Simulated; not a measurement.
## Collinear magnetic orders of EuAl4

A self-consistent run ends on one state, which hangs on the start. Several orders of EuAl4 are therefore started and their energies compared.

Method: PBEsol with U = 6 eV on Eu f; plane-wave spin-polarised DFT, collinear, default PAW files, self-consistent single point.

The experiments to compare with:

“Charge density wave behavior and order-disorder in the antiferromagnetic metallic series Eu(Ga1-xAlx)4” (2018, arxiv:1804.02076) reports for EuAl4, tetragonal BaAl4-type, by magnetisation isotherms up to 7 T (self-flux grown single crystal, 1.8 K): moment (saturation moment per Eu2+) 7 μB [field-saturated moment, rounded value stated collectively for all compounds except x = 0 …].

In doubt: couplings from runs with rigid moments are approximate, which bears on exchange couplings and what follows from them.

### Step 1. Starting point

The structure is tetragonal, space group I4/mmm (No. 139). Conventional cell: a = 4.336 Å, b = 4.336 Å, c = 11.192 Å, α = 90.00°, β = 90.00°, γ = 90.00°. Nearest to Eu lie 16 Al at 3.32 to 3.54 Å. Nearest to Al lie 8 Al at 2.65 to 3.07 Å and 4 Eu at 3.54 Å. Nearest to Al lie 5 Al at 2.56 to 2.65 Å and 4 Eu at 3.32 Å. Farther neighbours are not listed.

### Step 2. Run 1 (ferro +)

The first start has every moment pointing the same way.

input.yaml

```yaml
crystal:
  lattice:
    - [-2.16793605, 2.16793605, 5.59596076]
    - [2.16793605, -2.16793605, 5.59596076]
    - [2.16793605, 2.16793605, -5.59596076]
  atoms:
    - { symbol: Eu, position: [0.0, 0.0, 0.0], spin: 7.0 }
    - { symbol: Al, position: [0.75, 0.25, 0.5] }
    - { symbol: Al, position: [0.25, 0.75, 0.5] }
    - { symbol: Al, position: [0.61421814, 0.61421814, 0.0] }
    - { symbol: Al, position: [0.38578186, 0.38578186, 0.0] }
magnetization:
  spin_polarized: true
kpoints:
  mp_grid: { grid: [14, 14, 14] }
hamiltonian:
  xc: pbesol
  hubbard:
    sites: [{ species: Eu, l: f, u_eff: 6.0 }]
    projectors: ortho-atomic
scf:
  occupations: { method: fermi_dirac, width: 0.1 }
  lower_state_search: "off"
checkpoint:
  write: ground.run
  compress: false
  write_wavefunctions: false
  write_every: 100000
```

Started as:

```
dft run input.yaml --threads 4 --pin off --max-ram 8192MiB --backend cpu --events-out ev --progress --plain --runs-dir out
```

Numbers of over 12 decimals in the logs are rounded to 6 here.

Log:

```text
basis.fft_grid_basis auto: the FFT boxes are laid along the combinations [[1, 0, 1], [0, 1, 1], [0, 0, 1]] of the cell's own vectors, 4.336, 4.336 and 6.381 Å long. The dense box has 30×30×45 points. Along the cell's own vectors, as sized, it would have 45×45×45, 2.25 times as many. Of the 16 symmetry operations that the crystal satisfies within crystal.symmetry.tolerance (time reversal apart; of a slab, those that k [...]
Engine: dft, aarch64-unknown-linux-gnu
Pseudopotentials: kind: paw
Pseudopotential: Eu, paw, valence charge 17, recommended cutoff 420 eV (normal), Eu.paw
Pseudopotential: Al, paw, valence charge 3, recommended cutoff 420 eV (normal), Al.paw
Functional definition: PBEsol
  exchange = pbesol_x
  correlation = pbesol_c
Crystal: 5 atoms, lattice volume = 105.203 Å³
Basis set: ecut = 420 eV, 2059 PW (Γ), FFT grids on a1+a3, a2+a3, a3
Bands: 23, of which v1, the nominal top of the filled ones, is band 15 counted from 1 (14 counted from 0)
Symmetry: 16 space group operations
Space group: I4/mmm (ITA 139), of the structure as read, at distance tolerance 4.7e-5 Å
Magnetic group: BNS 139.531 (UNI 1191), of the structure as read, at distance tolerance 4.7e-5 Å
k-points: 244 of 2744
Non-local potential: Eu, projectors of the file, l = 0: 3, l = 1: 2, l = 2: 2, l = 3: 3
Non-local potential: Al, projectors of the file, l = 0: 2, l = 1: 2, l = 2: 1
PAW form: soft (Blöchl's): semilocal exchange-correlation on the pseudo side does not see the compensation charge
PAW frozen core: Eu, regenerated for the run's functional, and the local potential with it (the file was generated under x = pbe(κ = 0.804, μ = 0.219515), c = pbe(β = 0.066725))
PAW frozen core: Al, regenerated for the run's functional, and the local potential with it (the file was generated under x = pbe(κ = 0.804, μ = 0.219515), c = pbe(β = 0.066725))
PAW one-centre angular grid: Eu, 590 points (default); XC on 64 Gauss nodes
PAW one-centre angular grid: Al, 110 points (default); XC on 64 Gauss nodes
Initial density: superposition of atomic densities (chi_scale 0.1, normalization cell)
Starting moments: Σ|m| = 7 μB on 1 of 5 sites
Initial wavefunctions: pseudopotential atomic-orbital guess
Functional: x = pbesol(κ = 0.804, μ = 0.123457), c = pbesol(β = 0.046)
SCF iter   1: F=—  HF=-10761.863957 eV  |F-HF|=—  |Δ(HF+E_count)|=         —  Δρ=1.99e-1 (↑1.99e-1 ↓1.51e-1)  dr2=2.71e0  dr2_m=2.94e1  M=7.349 μB ∫|m|=7.564 μB  β_m=1.00  ethr=3.10e-3  ⟨swp⟩=6.6  Hψ=61354  notcnv=0
preconditioner: auto → Kerker (q_TF=auto, 2.201 Å⁻¹)  [metal: Δε(μ)=0.003 eV  Ē_g=6.900 eV  σ=0.100 eV  W_gap=0.01  n_scr=14 (ndim 8)  ℏωp=16.6 eV  f_vac=0.000  D(μ)=1.74/eV (n_scr^D=10)]
spin=Collinear: Kerker preconditioning applied to the charge; magnetization (m = ρ↑ − ρ↓) channel mixes plain (no charge-response kernel on spin).
SCF iter   2: F=—  HF=-10755.179104 eV  |F-HF|=—  |Δ(HF+E_count)|=    6.68e0  Δρ=3.29e-2 (↑3.29e-2 ↓1.60e-2)  dr2=6.60e-1  dr2_m=4.73e-1  M=7.127 μB ∫|m|=7.373 μB  β_m=1.00  ethr=3.10e-3  ⟨swp⟩=3.1  Hψ=30626  notcnv=0  defer=850
SCF iter   3: F=—  HF=-10757.850626 eV  |F-HF|=—  |Δ(HF+E_count)|=    2.67e0  Δρ=7.84e-3 (↑7.84e-3 ↓5.56e-3)  dr2=1.47e-1  dr2_m=6.46e-3  M=7.065 μB ∫|m|=7.285 μB  β_m=1.00  ethr=2.28e-3  ⟨swp⟩=3.4  Hψ=22004  notcnv=0  defer=843
SCF iter   4: F=—  HF=-10760.375589 eV  |F-HF|=—  |Δ(HF+E_count)|=    2.52e0  Δρ=5.76e-3 (↑5.76e-3 ↓2.10e-3)  dr2=1.62e-2  dr2_m=1.20e-2  M=7.046 μB ∫|m|=7.250 μB  β_m=0.30  ethr=5.06e-4  ⟨swp⟩=2.9  Hψ=23083  notcnv=0  defer=825
SCF iter   5: F=—  HF=-10762.285230 eV  |F-HF|=—  |Δ(HF+E_count)|=    1.91e0  Δρ=4.11e-3 (↑1.10e-3 ↓4.11e-3)  dr2=8.26e-3  dr2_m=6.21e-3  M=7.055 μB ∫|m|=7.253 μB  β_m=1.00  ethr=5.58e-5  ⟨swp⟩=2.7  Hψ=24370  notcnv=0  defer=797
SCF iter   6: F=—  HF=-10763.014497 eV  |F-HF|=—  |Δ(HF+E_count)|=   7.29e-1  Δρ=3.71e-3 (↑3.71e-3 ↓1.36e-3)  dr2=5.97e-3  dr2_m=5.73e-3  M=7.044 μB ∫|m|=7.235 μB  β_m=0.30  ethr=2.85e-5  ⟨swp⟩=2.5  Hψ=21640  notcnv=0  defer=791
SCF iter   7: F=—  HF=-10763.343396 eV  |F-HF|=—  |Δ(HF+E_count)|=   3.29e-1  Δρ=2.21e-3 (↑2.21e-3 ↓1.41e-3)  dr2=1.05e-3  dr2_m=3.10e-3  M=7.047 μB ∫|m|=7.236 μB  β_m=0.30  ethr=2.06e-5  ⟨swp⟩=2.1  Hψ=19620  notcnv=0  defer=775
Mixer restart at iter 7: flushing history
spin-set hold released at iteration 7 (site moments contracting): the magnetisation degrees of freedom join the quasi-Newton model from the next iteration; the mixer history was flushed
SCF iter   8: F=—  HF=-10763.480113 eV  |F-HF|=—  |Δ(HF+E_count)|=   1.37e-1  Δρ=1.45e-3 (↑1.08e-3 ↓1.45e-3)  dr2=1.33e-4  dr2_m=1.53e-3  M=7.050 μB ∫|m|=7.238 μB  β_m=0.65  ethr=3.63e-6  ⟨swp⟩=2.0  Hψ=18152  notcnv=0  defer=768
SCF iter   9: F=—  HF=-10763.618586 eV  |F-HF|=—  |Δ(HF+E_count)|=   1.38e-1  Δρ=3.65e-3 (↑3.65e-3 ↓3.48e-4)  dr2=9.81e-3  dr2_m=3.83e-3  M=7.043 μB ∫|m|=7.228 μB  β_m=0.49  ethr=4.60e-7  ⟨swp⟩=3.0  Hψ=28320  notcnv=0  defer=768
SCF iter  10: F=—  HF=-10763.614344 eV  |F-HF|=—  |Δ(HF+E_count)|=   4.24e-3  Δρ=6.81e-4 (↑6.81e-4 ↓4.66e-4)  dr2=4.24e-5  dr2_m=3.16e-4  M=7.050 μB ∫|m|=7.237 μB  β_m=0.75  ethr=4.60e-7  ⟨swp⟩=2.9  Hψ=23462  notcnv=0  defer=757
SCF iter  11: F=—  HF=-10763.614513 eV  |F-HF|=—  |Δ(HF+E_count)|=   1.69e-4  Δρ=2.46e-4 (↑2.46e-4 ↓1.18e-4)  dr2=1.61e-5  dr2_m=3.16e-5  M=7.051 μB ∫|m|=7.237 μB  β_m=0.87  ethr=1.46e-7  ⟨swp⟩=2.1  Hψ=19185  notcnv=0  defer=751
iter 12 met the thresholds in force, and the SCF goes on: an eigenvalue changes by 1.59 meV, over its tolerance of 0.50 meV (output.eigenvalues, Limitations)
SCF iter  12: F=-10763.614519 eV  HF=-10763.614519 eV  |F-HF|=2.40e-8  |Δ(HF+E_count)|=   5.49e-6  Δρ=4.48e-6 (↑4.39e-6 ↓4.48e-6)  dr2=6.65e-8  dr2_m=8.56e-9  M=7.052 μB ∫|m|=7.238 μB  β_m=0.90  ethr=3.45e-10  ⟨swp⟩=10.9  Hψ=73621  notcnv=0
SCF iter  13: F=-10763.614519 eV  HF=-10763.614519 eV  |F-HF|=2.13e-9  |Δ(HF+E_count)|=   3.31e-8  Δρ=1.70e-6 (↑1.22e-6 ↓1.70e-6)  dr2=6.06e-9  dr2_m=8.80e-10  M=7.052 μB ∫|m|=7.238 μB  ethr=2.29e-10  ⟨swp⟩=1.0  Hψ=30794  notcnv=0
SCF 1 converged in 13 iterations: F = -10763.614519 eV  dr2 = 6.06e-9
  greatest PAW one-centre occupation: 1.000 electrons in one spin orbital (limit 2), on the Eu atom at site 0 (counted from 0), in its partial waves of l = 0
SCF converged after 13 iterations
an eigenvalue changed by more than its tolerance at an iteration that met the thresholds in force, so the SCF went on 1 time: the last check found none over its tolerance
Magnetization: 7.0517 μB (18.0259 up, 10.9741 down)
Absolute magnetization: 7.2391 μB (∫|ρ↑−ρ↓|, with the PAW one-centre terms)
Spin contamination: 0.0733 ħ² per cell (⟨S²⟩ above its minimum at these occupations)
Per-site moments (μB) at R_I (Å): [(6.929377, 1.370220), (-0.016761, 1.092098), (-0.016761, 1.092098), (-0.010191, 1.054614), (-0.010191, 1.054614)]
Free energy (F): -10763.614519 eV
Harris-Foulkes:  -10763.614519 eV  (|F-HF|=2.13e-9)
Internal energy: -10763.563055 eV  (E = F + TS)
E sigma→0 (E₀):  -10763.588787 eV
Entropy (-TS):   -0.051464 eV (-10.293 meV/atom)
Fermi energy:    8.388827 eV
--- Per-component energies (eV) ---
  E_band       = -13.195794
  E_kinetic    = 440.556011
  E_local      = -2485.983329  (includes V_loc(G=0)·N_el)
  E_nonlocal   = 524.166149
  E_hartree    = 1043.684375
  E_xc         = -331.541224
  E_vxc        = -316.427133  (∫ρ·V_xc dr)
  E_hubbard    = 0.236344  (on-site DFT+U / exact-exchange correction)
  E_vhub       = -20.335793  (the Hubbard potential's part of the band-sum identity)
  E_paw        = -8109.735162  (= ΣΔE_a)
  E_vpaw       = -242.538859  (= ΣTr[D̂ρ^β])
  E_aug_tail   = -0.000010  (compensation charges beyond the density's cutoff)
  E_ewald      = -1845.609596
  E_core_change = 0.663387  (= ΣΔE_core)
  E_smearing   = -0.051464  (= −TS)
  E_closure    = -0.000000  (closes the sum)
  Σ components = -10763.614519   (vs F -10763.614519, Δ=0.00e0)
Occupation matrices written to <dir>
```

Elapsed: 34 s, on 4 threads of Arm Neoverse V1, shared host; peak memory 1.3 GiB.

Site moment by atom:

| atom | site moment (μB) |
| --- | --- |
| Eu1 | 6.93 |
| Al2 | -0.02 |
| Al3 | -0.02 |
| Al4 | -0.01 |
| Al5 | -0.01 |

The run ends ferromagnetic, with moments up to 6.93 μB.

### Step 3. Start 2: antiferro q=(0,0,1/2) +−

Wavevectors q are in fractions of the reciprocal vectors of the first cell as typed.

Now an order with opposed moments, at the same cutoff and smearing.

The cell is doubled to 10 atoms to hold this order.

input.yaml, the sections that differ from step 2:

```yaml
crystal:
  lattice:
    - [-2.16793605, 2.16793605, 5.59596076]
    - [2.16793605, -2.16793605, 5.59596076]
    - [4.3358721, 4.3358721, -11.19192152]
  atoms:
    - { symbol: Eu, position: [0.0, 0.0, 0.0], spin: 7.0 }
    - { symbol: Eu, position: [0.0, 0.0, 0.5], spin: -7.0 }
    - { symbol: Al, position: [0.75, 0.25, 0.25] }
    - { symbol: Al, position: [0.75, 0.25, 0.75] }
    - { symbol: Al, position: [0.25, 0.75, 0.25] }
    - { symbol: Al, position: [0.25, 0.75, 0.75] }
    - { symbol: Al, position: [0.61421814, 0.61421814, 0.0] }
    - { symbol: Al, position: [0.61421814, 0.61421814, 0.5] }
    - { symbol: Al, position: [0.38578186, 0.38578186, 0.0] }
    - { symbol: Al, position: [0.38578186, 0.38578186, 0.5] }
kpoints:
  mp_grid: { grid: [14, 14, 7] }
# magnetization, hamiltonian, scf, checkpoint: as in step 2
```

Log:

```text
[...]
Crystal: 10 atoms, lattice volume = 210.406 Å³
Basis set: ecut = 420 eV, 4141 PW (Γ)
Bands: 46, of which v1, the nominal top of the filled ones, is band 29 counted from 1 (28 counted from 0)
Symmetry: 8 space group operations
[...]
k-points: 228 of 1372
[...]
Starting moments: Σ|m| = 14 μB on 2 of 10 sites
Starting magnetic order: antiferromagnet; a translation exchanges its spin sublattices: spin-degenerate at every k-point
[...]
SCF iter   1: F=—  HF=-21523.812389 eV  |F-HF|=—  |Δ(HF+E_count)|=         —  Δρ=1.77e-1 (↑1.77e-1 ↓1.77e-1)  dr2=5.45e0  dr2_m=5.89e1  M=0.000 μB ∫|m|=15.060 μB  β_m=1.00  ethr=3.10e-3  ⟨swp⟩=8.0  Hψ=57552  notcnv=0  defer=132
[...]
SCF iter  13: F=-21527.228159 eV  HF=-21527.228159 eV  |F-HF|=2.90e-9  |Δ(HF+E_count)|=   5.85e-8  Δρ=1.33e-6 (↑1.33e-6 ↓1.33e-6)  dr2=9.15e-9  dr2_m=1.28e-9  M=0.000 μB ∫|m|=14.422 μB  ethr=1.72e-10  ⟨swp⟩=3.4  Hψ=24086  notcnv=0
SCF 1 converged in 13 iterations: F = -21527.228159 eV  dr2 = 9.15e-9
[...]
SCF converged after 13 iterations
Magnetization: 0.0000 μB (29.0000 up, 29.0000 down)
Absolute magnetization: 14.4232 μB (∫|ρ↑−ρ↓|, with the PAW one-centre terms)
[...]
Per-site moments (μB) at R_I (Å): [(6.932205, 1.370220), (-6.932205, 1.370220), (4.011345006715015e-17, 1.092098), (-3.3972699841163197e-16, 1.092098), (-4.0910106825880815e-16, 1.092098), (3.1404351395276114e-18, 1.092098), (0.00074012, 1.054614), (-0.00074012, 1.054614), (0.00074012, 1.054614), (-0.00074012, 1.054614)]
Free energy (F): -21527.228159 eV
[...]
Internal energy: -21527.125669 eV  (E = F + TS)
E sigma→0 (E₀):  -21527.176914 eV
Entropy (-TS):   -0.102489 eV (-10.249 meV/atom)
Fermi energy:    8.386843 eV
[...]
Occupation matrices written to <dir>
```

Wall time 58 s (4 threads); peak memory 3.5 GiB; 3.8 min of CPU time.

Site moment by atom:

| atom | site moment (μB) |
| --- | --- |
| Eu1 | 6.93 |
| Eu2 | -6.93 |
| Al3 | 0.00 |
| Al4 | 0.00 |
| Al5 | 0.00 |
| Al6 | 0.00 |
| Al7 | 0.00 |
| Al8 | 0.00 |
| Al9 | 0.00 |
| Al10 | 0.00 |

The run ends antiferromagnetic, with moments up to 6.93 μB, 0.0879 meV an atom above the first run in free energy.

### Step 4. Start 3: antiferro q=(1/2,1/2,1/2) +−

The density is converged from the given moments; the state reached depends on that start.

The cell is doubled to 10 atoms to hold this order.

This run holds the same structure in another cell (a 6.381 → 12.762 Å, b 6.381 → 11.192 Å, c 12.762 → 4.336 Å, α 140.3 → 90.0°, β 140.3 → 70.1°, γ 57.4 → 28.7°).

input.yaml, the sections that differ from step 3:

```yaml
crystal:
  lattice:
    - [-4.3358721, 4.3358721, 11.19192152]
    - [0.0, 0.0, 11.19192152]
    - [0.0, 4.3358721, 0.0]
  atoms:
    - { symbol: Eu, position: [0.0, 0.0, 0.0], spin: 7.0 }
    - { symbol: Eu, position: [0.5, 0.0, 0.0], spin: -7.0 }
    - { symbol: Al, position: [0.0, 0.25, 0.5] }
    - { symbol: Al, position: [0.5, 0.25, 0.5] }
    - { symbol: Al, position: [0.5, 0.75, 0.5] }
    - { symbol: Al, position: [0.0, 0.75, 0.5] }
    - { symbol: Al, position: [0.0, 0.61421814, 0.0] }
    - { symbol: Al, position: [0.5, 0.61421814, 0.0] }
    - { symbol: Al, position: [0.0, 0.38578186, 0.0] }
    - { symbol: Al, position: [0.5, 0.38578186, 0.0] }
kpoints:
  mp_grid: { grid: [7, 14, 14] }
# magnetization, hamiltonian, scf, checkpoint: as in step 3
```

Log:

```text
[...]
Crystal: 10 atoms, lattice volume = 210.406 Å³
Basis set: ecut = 420 eV, 4133 PW (Γ)
Bands: 46, of which v1, the nominal top of the filled ones, is band 29 counted from 1 (28 counted from 0)
[... 1 set-up line left out ...]
[...]
k-points: 144 of 1372
[...]
Starting moments: Σ|m| = 14 μB on 2 of 10 sites
[...]
Free energy (F): -21527.231778 eV
[...]
Internal energy: -21527.129523 eV  (E = F + TS)
E sigma→0 (E₀):  -21527.180651 eV
Entropy (-TS):   -0.102254 eV (-10.225 meV/atom)
Fermi energy:    8.383909 eV
[...]
Occupation matrices written to <dir>
[key lines of the parts left out:]
SCF converged after 16 iterations
Magnetization: 0.0000 μB (29.0000 up, 29.0000 down)
```

Elapsed: 47 s, on 4 threads; peak memory 2.5 GiB.

Site moment by atom:

| atom | site moment (μB) |
| --- | --- |
| Eu1 | 6.93 |
| Eu2 | -6.93 |
| Al3 | 0.00 |
| Al4 | 0.00 |
| Al5 | 0.00 |
| Al6 | 0.00 |
| Al7 | 0.00 |
| Al8 | 0.00 |
| Al9 | 0.00 |
| Al10 | 0.00 |

The run ends antiferromagnetic, with moments up to 6.93 μB, 0.274 meV an atom below the first run in free energy.

### Step 5. Run 4 (antiferro q=(0,1/2,0) +−)

The density is converged from the given moments; the state reached depends on that start.

This order needs a doubled cell of 10 atoms.

This run holds the same structure in another cell (a 12.762 → 6.381 Å, b 11.192 → 12.762 Å, c 4.336 → 6.381 Å, α 90.0 → 140.3°, β 70.1 → 140.3°, γ 28.7 → 57.4°).

input.yaml, the sections that differ from step 4:

```yaml
crystal:
  lattice:
    - [-2.16793605, 2.16793605, 5.59596076]
    - [4.3358721, -4.3358721, 11.19192152]
    - [2.16793605, 2.16793605, -5.59596076]
  atoms:
    - { symbol: Eu, position: [0.0, 0.0, 0.0], spin: 7.0 }
    - { symbol: Eu, position: [0.0, 0.5, 0.0], spin: -7.0 }
    - { symbol: Al, position: [0.75, 0.125, 0.5] }
    - { symbol: Al, position: [0.75, 0.625, 0.5] }
    - { symbol: Al, position: [0.25, 0.375, 0.5] }
    - { symbol: Al, position: [0.25, 0.875, 0.5] }
    - { symbol: Al, position: [0.61421814, 0.30710907, 0.0] }
    - { symbol: Al, position: [0.61421814, 0.80710907, 0.0] }
    - { symbol: Al, position: [0.38578186, 0.19289093, 0.0] }
    - { symbol: Al, position: [0.38578186, 0.69289093, 0.0] }
kpoints:
  mp_grid: { grid: [14, 7, 14] }
# magnetization, hamiltonian, scf, checkpoint: as in step 4
```

Log:

```text
[...]
Crystal: 10 atoms, lattice volume = 210.406 Å³
Basis set: ecut = 420 eV, 4115 PW (Γ), FFT grids on a1+a3, a2+2a3, a3
Bands: 46, of which v1, the nominal top of the filled ones, is band 29 counted from 1 (28 counted from 0)
Symmetry: 4 space group operations
[...]
k-points: 372 of 1372
[...]
Starting moments: Σ|m| = 14 μB on 2 of 10 sites
[...]
Free energy (F): -21527.223967 eV
[...]
Internal energy: -21527.121675 eV  (E = F + TS)
E sigma→0 (E₀):  -21527.172821 eV
Entropy (-TS):   -0.102293 eV (-10.229 meV/atom)
Fermi energy:    8.388621 eV
[...]
Occupation matrices written to <dir>
[key lines of the parts left out:]
SCF converged after 13 iterations
Magnetization: 0.0000 μB (29.0000 up, 29.0000 down)
```

It took 81 s on 4 threads; peak memory 5.2 GiB.

The run ends antiferromagnetic, with moments up to 6.93 μB, 0.507 meV an atom above the first run in free energy.

### Step 6. The states side by side

Lowest of the starts tried; no proof of the ground state. Ranking, by row:

| typed order | final state | order kept | energy over the lowest (meV an atom) | energy (meV a magnetic atom) | largest moment (μB) | net moment (μB a cell) | atoms |
| --- | --- | --- | --- | --- | --- | --- | --- |
| antiferro q=(1/2,1/2,1/2) +- | antiferromagnetic | yes | 0 | 0 | 6.935 | 0 | 10 |
| ferro + | ferromagnetic | yes | 0.274 | 1.37 | 6.929 | 7.052 | 5 |
| antiferro q=(0,0,1/2) +- | antiferromagnetic | yes | 0.362 | 1.81 | 6.932 | 0 | 10 |
| antiferro q=(0,1/2,0) +- | antiferromagnetic | yes | 0.781 | 3.905 | 6.928 | 0 | 10 |

### Step 7. Against a Heisenberg model

Couplings from a run on the lowest state (rigid moments), for some of the shells:

| pair | distance (Å) | mean J (meV) | range within the shell (meV) |
| --- | --- | --- | --- |
| Eu–Eu | 4.34 | 0.242 | 0 |
| Eu–Eu | 6.13 | 0.232 | 0 |
| Eu–Eu | 6.38 | 0.0590 | 0 |
| Eu–Eu | 8.67 | -0.0250 | 0 |
| Eu–Eu | 8.85 | 0.00507 | 0 |
| Eu–Eu | 9.70 | -0.0029 | 0 |

With E = −Σ J e·e over ordered pairs, summed pair by pair out to 10.77 Å, the orders cost (meV a magnetic atom):

| typed order | self-consistent | from the couplings |
| --- | --- | --- |
| antiferro q=(1/2,1/2,1/2) +- | 0.0 | 0.0 |
| ferro + | 1.4 | 0.8 |
| antiferro q=(0,0,1/2) +- | 1.8 | 2.3 |
| antiferro q=(0,1/2,0) +- | 3.9 | 3.2 |

### Step 8. Outcome

* lowest state found: antiferromagnetic (typed antiferro q=(1/2,1/2,1/2) +−)
* largest site moment in that state: 6.93 μB
* net moment a cell in that state: 0 μB
* next state: ferromagnetic, 1.37 meV a magnetic atom higher

In words: Of the runs that finished, the antiferromagnetic state from the start «antiferro q=(1/2,1/2,1/2) +−» lies lowest, with moments up to 6.93 μB, 1.4 meV a magnetic atom below the next, a ferromagnetic state. The two lowest states lie so close that the mesh, the functional or spin–orbit coupling could swap them. The moments on Eu change by no more than 1 % between the orders, so they keep their size. The couplings rank the orders as the self-consistent runs do; the largest miss is 0.695 meV, on an order at 3.91 meV.

What this leaves open: Only free energies at a smearing of 0.1 eV are compared; with states at the Fermi level the differences shift at zero width. Only the starts of this study were tried; further patterns, canted and longer-period orders are not in the ranking. Computed site moments are spin alone, and a bulk measurement is set against the net moment of the parallel state; measured ones hold the orbital part as well. The cell is a computed entry of a database, at its computed volume; whether it is the phase that this substance takes at low temperature was not checked, so the results belong to this structure alone. The program's own search for lower states was off in the run that this rests on. The 4f shell is half filled, so it carries no orbital moment to first order.

Computed beside measured:

| quantity | measured | PBEsol with U = 6 eV on Eu f |
| --- | --- | --- |
| moment (net of the parallel state, a Eu) (μB) | 7 | 7.05 (+0.7 %) |

Measured values from arxiv:1804.02076 (2018).

**Verdict.** The moment is off by +0.7 %. No cell relaxation is part of this session.

[Logs and program files are shortened in this print: banners, set-up blocks, solver, clock and traceback lines can be left out without a mark of their own.]

[Logs are printed without paths, hosts, clocks, repeated set-up lines and the standing remarks that a program may print on its own settings, such as how far it seeks lower states.]

[Hosts, paths, dates, database ids (printed as entryN), source tags and the programs' standing remarks are cut or masked in the printed files.]

[Where a cell is said to come from a database of computed structures, the database is the Materials Project.]
